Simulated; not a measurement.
# Direct or indirect: MoSe2 sheet (P-6m2)

```
Mo Se
1.0
     3.31976    0.00000    0.00000
     4.97964    2.87499    0.00000
     0.00000    0.00000   18.34000
Mo Se
1 2
Direct
  0.00000 0.66667 0.50000
  0.00000 0.00000 0.59100
  0.00000 0.00000 0.40900
```

Method: PBE, independent particles, without spin-orbit coupling, line width 0.05 eV (Gaussian). The band structure gives a fundamental gap of 1.45 eV. The spectrum of vertical transitions near the edge:

```json
{"E (eV)": "0.96", "absorbance (%), E ∥ xy": "0.00"}
{"E (eV)": "1.08", "absorbance (%), E ∥ xy": "0.00"}
{"E (eV)": "1.20", "absorbance (%), E ∥ xy": "0.00"}
{"E (eV)": "1.32", "absorbance (%), E ∥ xy": "0.00"}
{"E (eV)": "1.44", "absorbance (%), E ∥ xy": "2.00"}
{"E (eV)": "1.56", "absorbance (%), E ∥ xy": "4.57"}
{"E (eV)": "1.68", "absorbance (%), E ∥ xy": "4.56"}
{"E (eV)": "1.80", "absorbance (%), E ∥ xy": "4.70"}
{"E (eV)": "1.92", "absorbance (%), E ∥ xy": "5.09"}
{"E (eV)": "2.04", "absorbance (%), E ∥ xy": "5.92"}
{"E (eV)": "2.16", "absorbance (%), E ∥ xy": "7.92"}
{"E (eV)": "2.28", "absorbance (%), E ∥ xy": "16.62"}
{"E (eV)": "2.40", "absorbance (%), E ∥ xy": "24.16"}
{"E (eV)": "2.52", "absorbance (%), E ∥ xy": "19.92"}
{"E (eV)": "2.64", "absorbance (%), E ∥ xy": "11.18"}
```

**Question.** Is the gap direct or indirect, and about where do vertical transitions set in?

**Answer.** Direct: the band path has its least direct gap at the fundamental one, 1.45 eV, and the curves rise from there. Lines are broadened by 0.05 eV, which spreads the edge.

Cells made by substitution are models, which may or may not match a known phase.

Measured cost of the runs behind these results (PBE, MoSe2, 3 atoms, k-mesh 16×16×1, cutoff 420 eV), all on 4 threads of Intel Xeon Platinum 8259CL at 2.50GHz (Skylake/Cascade Lake), shared host:

| run | dense mesh | wall time |
| --- | --- | --- |
| cell relaxation | – | 32 s |
| SCF and bands | – | 11 s |
| SCF and optical response | 30×30×1 | 58 s |

[Logs are printed without paths, hosts, clocks, repeated set-up lines and the standing remarks that a program may print on its own settings, such as how far it seeks lower states.]
